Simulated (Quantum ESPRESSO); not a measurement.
**TePb (Fm-3m): modes at Γ and the response to a field**

Which modes does TePb (Fm-3m) have at the zone centre?

Method: DFT LDA, scalar-relativistic, plane waves, PseudoDojo norm-conserving pseudopotentials, in Quantum ESPRESSO 7.5.

**What experiment says.**

For PbTe, rocksalt (melt-grown single-crystal fragment, about 42 um across, 125 K), “Correlated local dipoles in PbTe” (2017, arxiv:1709.02863) gives, by single-crystal x-ray diffraction: lattice constant a (cubic lattice constant a at 125 K) 6.4397 ± 0.0001 Å.

For PbTe, rock salt (bulk crystal, 5 K), “Lattice Properties of PbX (X = S, Se, Te): Experimental Studies and ab initio Calculations Including Spin-Orbit Effects” (2008, arxiv:0808.3152) quotes earlier work: infrared mode (TO at Gamma) 18 cm⁻¹ [soft, strongly anharmonic mode near a ferroelectric instability].

## Step 1: The starting structure

It takes space group Fm-3m (No. 225, cubic). Conventional cell: a = 6.462 Å, b = 6.462 Å, c = 6.462 Å, α = 90.00°, β = 90.00°, γ = 90.00°. Te has 6 Pb at 3.23 Å nearest. Nearest to Pb lie 6 Te at 3.23 Å. Farther neighbours and most contacts between anions are not listed.

As a file:

```
CELL_PARAMETERS angstrom
-3.23100 0.00000 3.23100
0.00000 3.23100 3.23100
-3.23100 3.23100 0.00000
ATOMIC_POSITIONS crystal
Te 0.50000 0.50000 0.50000
Pb 0.00000 0.00000 0.00000
```

## Step 2: A first look

A cheap run with smearing and empty bands tells whether the crystal has a gap, which decides between fixed occupations and smearing later on.

probe.in

```
&CONTROL
  calculation = 'scf'
  prefix      = 'x'
  outdir      = './tmp'
  pseudo_dir  = './pseudo'
  tprnfor     = .true.
  tstress     = .true.
  verbosity   = 'high'
/
&SYSTEM
  ibrav       = 2
  celldm(1)   = 12.21141022
  nat         = 2
  ntyp        = 2
  ecutwfc     = 90.0
  occupations = 'smearing'
  smearing    = 'gaussian'
  degauss     = 0.01
/
&ELECTRONS
  conv_thr         = 1.0d-07
  mixing_beta      = 0.7
  electron_maxstep = 100
/
ATOMIC_SPECIES
 Te    127.6000  Te.upf
 Pb    207.2000  Pb.upf
ATOMIC_POSITIONS crystal
 Te     0.500000000   0.500000000   0.500000000
 Pb     0.000000000   0.000000000   0.000000000
K_POINTS automatic
 6 6 6 0 0 0
```

Run with:

```
$ OMP_NUM_THREADS=1 mpirun -n 4 pw.x -nk 4 -in probe.in > probe.out
```

Output:

```text
[banners, grids, parts of the stress and lines that vanish by symmetry left out]
Program PWSCF v.7.5
     bravais-lattice index     =            2
     lattice parameter (alat)  =      12.2114  a.u.
[...]
kinetic-energy cutoff     =      90.0000  Ry
     charge density cutoff     =     360.0000  Ry
     scf convergence threshold =      1.0E-07
[...]
Exchange-correlation= SLA  PW   NOGX NOGC
                           (   1   4   0   0   0   0   0)
[...]
48 Sym. Ops., with inversion, found
[...]
(     0          1          0      )
                  (     0          0          1      )
[...]
(  0.0000000  1.0000000  0.0000000 )
                  (  0.0000000  0.0000000  1.0000000 )
[...]
(     1          0         -1      )
                  (     0          0         -1      )
[...]
(  0.0000000 -1.0000000  0.0000000 )
[...]
(     0          1         -1      )
                  (     0          1          0      )
[...]
( -1.0000000  0.0000000  0.0000000 )
                  (  0.0000000  1.0000000  0.0000000 )
[...]
number of k points=    16  Gaussian smearing, width (Ry)=  0.0100
[...]
End of self-consistent calculation
[...]
the Fermi energy is     9.0024 ev
!    total energy              =    -349.83949573 Ry
[...]
convergence has been achieved in   6 iterations
[...]
atom    1 type  1   force =     0.00000000    0.00000000    0.00000000
     atom    2 type  2   force =     0.00000000    0.00000000    0.00000000
[...]
Total force =     0.000000     Total SCF correction =     0.000000
[...]
total   stress  (Ry/bohr**3)                   (kbar)     P=      -16.98
[...]
XML data file, charge density, pseudopotentials, collected wavefunctions

   JOB DONE.
```

Wall time 16 s (4 MPI ranks of Arm Neoverse N1, shared host); 63 s of CPU time.

This step gave:

```
volume per atom   : 33.73 Å³
pressure          : -1.698 GPa
gap on the k-mesh : 0.6554 eV
```

A gap of 0.66 eV opens on this mesh, so the crystal is taken as an insulator; the start stands at -1.7 GPa.

## Step 3: Relaxation

The relaxation runs at a cutoff a fifth above that of the response, since stress converges more slowly with the basis than frequencies do. Forces and stress are brought to rest with tight thresholds.

relax.in

```
&CONTROL
  calculation   = 'vc-relax'
  prefix        = 'x'
  outdir        = './tmp'
  pseudo_dir    = './pseudo'
  tprnfor       = .true.
  tstress       = .true.
  forc_conv_thr = 2.0d-05
  etot_conv_thr = 1.0d-07
  nstep         = 40
/
&SYSTEM
  ibrav       = 2
  celldm(1)   = 12.21141022
  nat         = 2
  ntyp        = 2
  ecutwfc     = 108
  occupations = 'fixed'
  nbnd        = 17
/
&ELECTRONS
  conv_thr         = 1.0d-11
  mixing_beta      = 0.7
  electron_maxstep = 100
/
&IONS
/
&CELL
  press_conv_thr = 0.2
/
ATOMIC_SPECIES
 Te    127.6000  Te.upf
 Pb    207.2000  Pb.upf
ATOMIC_POSITIONS crystal
 Te     0.500000000   0.500000000   0.500000000
 Pb     0.000000000   0.000000000   0.000000000
K_POINTS automatic
 8 8 8 0 0 0
```

Run with:

```
$ OMP_NUM_THREADS=1 mpirun -n 4 pw.x -nk 4 -in relax.in > relax.out
```

Output:

```text
[banners, grids, parts of the stress and lines that vanish by symmetry left out]
[banner, memory and clock lines left out]
Program PWSCF v.7.5

[...]
kinetic-energy cutoff     =     108.0000  Ry
     charge density cutoff     =     432.0000  Ry
     scf convergence threshold =      1.0E-11
[...]
energy convergence thresh.=      1.0E-07
     force convergence thresh. =      2.0E-05
     press convergence thresh. =      2.0E-01
     Exchange-correlation= SLA  PW   NOGX NOGC
                           (   1   4   0   0   0   0   0)
[...]
48 Sym. Ops., with inversion, found
[...]
number of k points=    29
[...]
End of self-consistent calculation
[...]
highest occupied, lowest unoccupied level (ev):     8.6748    9.3304
!    total energy              =    -349.83949231 Ry
[...]
convergence has been achieved in  12 iterations
[...]
atom    1 type  1   force =     0.00000000    0.00000000    0.00000000
     atom    2 type  2   force =     0.00000000    0.00000000    0.00000000
     Total force =     0.000000     Total SCF correction =     0.000000
[...]
total   stress  (Ry/bohr**3)                   (kbar)     P=      -17.14
[...]
number of bfgs steps    =   0
[...]
CELL_PARAMETERS (alat= 12.21141022)
[...]
ATOMIC_POSITIONS (crystal)
Te               0.5000000000        0.5000000000        0.5000000000
Pb               0.0000000000        0.0000000000        0.0000000000
[...]
New effective cutoffs (rho, wfc):  433.26  108.63
[...]
End of self-consistent calculation
[...]
highest occupied, lowest unoccupied level (ev):     8.8198    9.4578
!    total energy              =    -349.83990559 Ry
[...]
convergence has been achieved in   8 iterations
[...]
atom    1 type  1   force =    -0.00000000   -0.00000000    0.00000000
     atom    2 type  2   force =     0.00000000   -0.00000000   -0.00000000
     Total force =     0.000000     Total SCF correction =     0.000000
[...]
total   stress  (Ry/bohr**3)                   (kbar)     P=      -13.48
[...]
number of bfgs steps    =   1
[...]
CELL_PARAMETERS (alat= 12.21141022)
[...]
ATOMIC_POSITIONS (crystal)
Te               0.5000000000        0.5000000000        0.5000000000
Pb              -0.0000000000       -0.0000000000       -0.0000000000
[...]
New effective cutoffs (rho, wfc):  437.08  109.59
[...]
End of self-consistent calculation
[...]
highest occupied, lowest unoccupied level (ev):     9.0410    9.6517
!    total energy              =    -349.84033135 Ry
[...]
convergence has been achieved in  10 iterations
[...]
atom    1 type  1   force =    -0.00000000   -0.00000000    0.00000000
     atom    2 type  2   force =     0.00000000    0.00000000   -0.00000000
     Total force =     0.000000     Total SCF correction =     0.000000
[...]
total   stress  (Ry/bohr**3)                   (kbar)     P=       -7.66
[...]
number of bfgs steps    =   2
[...]
CELL_PARAMETERS (alat= 12.21141022)
[...]
ATOMIC_POSITIONS (crystal)
[...]
New effective cutoffs (rho, wfc):  442.09  110.84
[...]
End of self-consistent calculation
[...]
highest occupied, lowest unoccupied level (ev):     9.3331    9.9067
!    total energy              =    -349.84051978 Ry
[...]
convergence has been achieved in  10 iterations
[...]
atom    1 type  1   force =     0.00000000   -0.00000000    0.00000000
     atom    2 type  2   force =     0.00000000    0.00000000    0.00000000
     Total force =     0.000000     Total SCF correction =     0.000000
[...]
total   stress  (Ry/bohr**3)                   (kbar)     P=        0.43
[...]
number of bfgs steps    =   3
[...]
CELL_PARAMETERS (alat= 12.21141022)
[...]
ATOMIC_POSITIONS (crystal)
[...]
New effective cutoffs (rho, wfc):  441.82  110.77
[...]
End of self-consistent calculation
[...]
highest occupied, lowest unoccupied level (ev):     9.3174    9.8931
!    total energy              =    -349.84052035 Ry
[...]
convergence has been achieved in   8 iterations
[...]
atom    1 type  1   force =     0.00000000   -0.00000000    0.00000000
     atom    2 type  2   force =     0.00000000    0.00000000    0.00000000
     Total force =     0.000000     Total SCF correction =     0.000000
[...]
total   stress  (Ry/bohr**3)                   (kbar)     P=       -0.01
[...]
number of bfgs steps    =   4
[...]
small trust_radius: resetting bfgs history
[...]
CELL_PARAMETERS (alat= 12.21141022)
[...]
ATOMIC_POSITIONS (crystal)
[...]
New effective cutoffs (rho, wfc):  441.82  110.77
[...]
End of self-consistent calculation
[...]
highest occupied, lowest unoccupied level (ev):     9.3175    9.8932
!    total energy              =    -349.84052035 Ry
[...]
convergence has been achieved in   3 iterations
[...]
atom    1 type  1   force =     0.00000000    0.00000000   -0.00000000
     atom    2 type  2   force =    -0.00000000   -0.00000000    0.00000000
     Total force =     0.000000     Total SCF correction =     0.000000
[...]
total   stress  (Ry/bohr**3)                   (kbar)     P=       -0.01
[...]
bfgs converged in   6 scf cycles and   5 bfgs steps
[...]
End of BFGS Geometry Optimization
     Final enthalpy           =    -349.8405203509 Ry
     File ./tmp/x.bfgs deleted, as requested
[...]
CELL_PARAMETERS (alat= 12.21141022)
[...]
ATOMIC_POSITIONS (crystal)
Te               0.5000000000        0.5000000000        0.5000000000
Pb              -0.0000000000        0.0000000000        0.0000000000
[...]
Final scf calculation at the relaxed structure.
[...]
kinetic-energy cutoff     =     108.0000  Ry
     charge density cutoff     =     432.0000  Ry
     scf convergence threshold =      1.0E-13
[...]
press convergence thresh. =      2.0E-01
     Exchange-correlation= SLA  PW   NOGX NOGC
                           (   1   4   0   0   0   0   0)
[...]
48 Sym. Ops., with inversion, found
[...]
number of k points=    29
[...]
c_bands:  1 eigenvalues not converged
[...]
End of self-consistent calculation
[...]
highest occupied, lowest unoccupied level (ev):     9.3175    9.8932
!    total energy              =    -349.84050645 Ry
[...]
convergence has been achieved in  12 iterations
[...]
atom    1 type  1   force =    -0.00000000    0.00000000   -0.00000000
     atom    2 type  2   force =     0.00000000    0.00000000    0.00000000
     Total force =     0.000000     Total SCF correction =     0.000000
[...]
total   stress  (Ry/bohr**3)                   (kbar)     P=       -0.03
[...]
XML data file, charge density, pseudopotentials, collected wavefunctions
```

Wall time 4 min (4 MPI ranks); 16 min of CPU time.

The steps of the relaxation:

```tsv
step	energy less that of the first step (eV)	largest force (eV/Å)	pressure (GPa)	volume (Å³)
1	0.0000	0.0000	-1.71	67.46
2	-0.0056	0.0000	-1.35	66.87
3	-0.0114	0.0000	-0.77	66.00
4	-0.0140	0.0000	0.04	64.88
5	-0.0140	0.0000	0.00	64.94
6	-0.0140	0.0000	0.00	64.94
7	-0.0138	0.0000	0.00	64.94
```

```tsv
conventional cell, symmetrised	before	after	change
a (Å)	6.462	6.380	-1.3 %
b (Å)	6.462	6.380	-1.3 %
c (Å)	6.462	6.380	-1.3 %
volume (Å³/atom)	33.73	32.47	-3.7 %
```

Final coordinates:

```
Te Pb
1.0
    -3.19022    0.00000    3.19022
     0.00000    3.19022    3.19022
    -3.19022    3.19022    0.00000
Te Pb
1 1
Direct
  0.50000 0.50000 0.50000
  0.00000 0.00000 0.00000
```

The last row of the table of steps is pw.x's closing run on a basis chosen anew for the final cell, so its energy can jump.

Numbers from this step:

| Property | Result |
| --- | --- |
| volume per atom | 32.47 Å³ |
| pressure | -0.003000 GPa |
| gap on the k-mesh | 0.5757 eV |

The volume changes by -3.7 % from the cell with which this run began.

## Step 4: Ground state

The response is built on this ground state, so it is converged far tighter than an energy would need. With a gap, occupations are fixed, which also allows the response to an electric field.

scf.in

```
&CONTROL
  calculation = 'scf'
  prefix      = 'x'
  outdir      = './tmp'
  pseudo_dir  = './pseudo'
  tprnfor     = .true.
  tstress     = .true.
/
&SYSTEM
  ibrav       = 2
  celldm(1)   = 12.05728417
  nat         = 2
  ntyp        = 2
  ecutwfc     = 90.0
  occupations = 'fixed'
  nbnd        = 17
/
&ELECTRONS
  conv_thr         = 1.0d-12
  mixing_beta      = 0.7
  electron_maxstep = 100
/
ATOMIC_SPECIES
 Te    127.6000  Te.upf
 Pb    207.2000  Pb.upf
ATOMIC_POSITIONS crystal
 Te     0.500000000   0.500000000   0.500000000
 Pb     0.000000000   0.000000000   0.000000000
K_POINTS automatic
 8 8 8 0 0 0
```

Run with:

```
$ OMP_NUM_THREADS=1 mpirun -n 4 pw.x -nk 4 -in scf.in > scf.out
```

Output:

```text
[banners, grids, parts of the stress and lines that vanish by symmetry left out]
[banner, memory and clock lines left out]
Program PWSCF v.7.5

[...]
kinetic-energy cutoff     =      90.0000  Ry
     charge density cutoff     =     360.0000  Ry
     scf convergence threshold =      1.0E-12
[...]
Exchange-correlation= SLA  PW   NOGX NOGC
                           (   1   4   0   0   0   0   0)
[...]
48 Sym. Ops., with inversion, found
[...]
number of k points=    29
[...]
End of self-consistent calculation
[...]
highest occupied, lowest unoccupied level (ev):     9.3176    9.8932
!    total energy              =    -349.84042540 Ry
[...]
convergence has been achieved in  13 iterations
[...]
atom    1 type  1   force =     0.00000000    0.00000000    0.00000000
     atom    2 type  2   force =    -0.00000000   -0.00000000    0.00000000
     Total force =     0.000000     Total SCF correction =     0.000000
[...]
total   stress  (Ry/bohr**3)                   (kbar)     P=        0.06
[...]
XML data file, charge density, pseudopotentials, collected wavefunctions
```

Wall time 50 s (4 MPI ranks).

Numbers from this step:

```
pressure          : 0.006000 GPa
gap on the k-mesh : 0.5756 eV
```

The cell stands at 0.0060 GPa, close enough for phonons.

(Part 1 of 3 ends here.)

[Host names and launcher messages were left out of these logs when they were recorded.]

[Logs are printed without paths, hosts, clocks, repeated set-up lines and the standing remarks that a program may print on its own settings, such as how far it seeks lower states.]

[Hosts, paths, dates, database ids (printed as entryN), source tags and the programs' standing remarks are cut or masked in the printed files.]
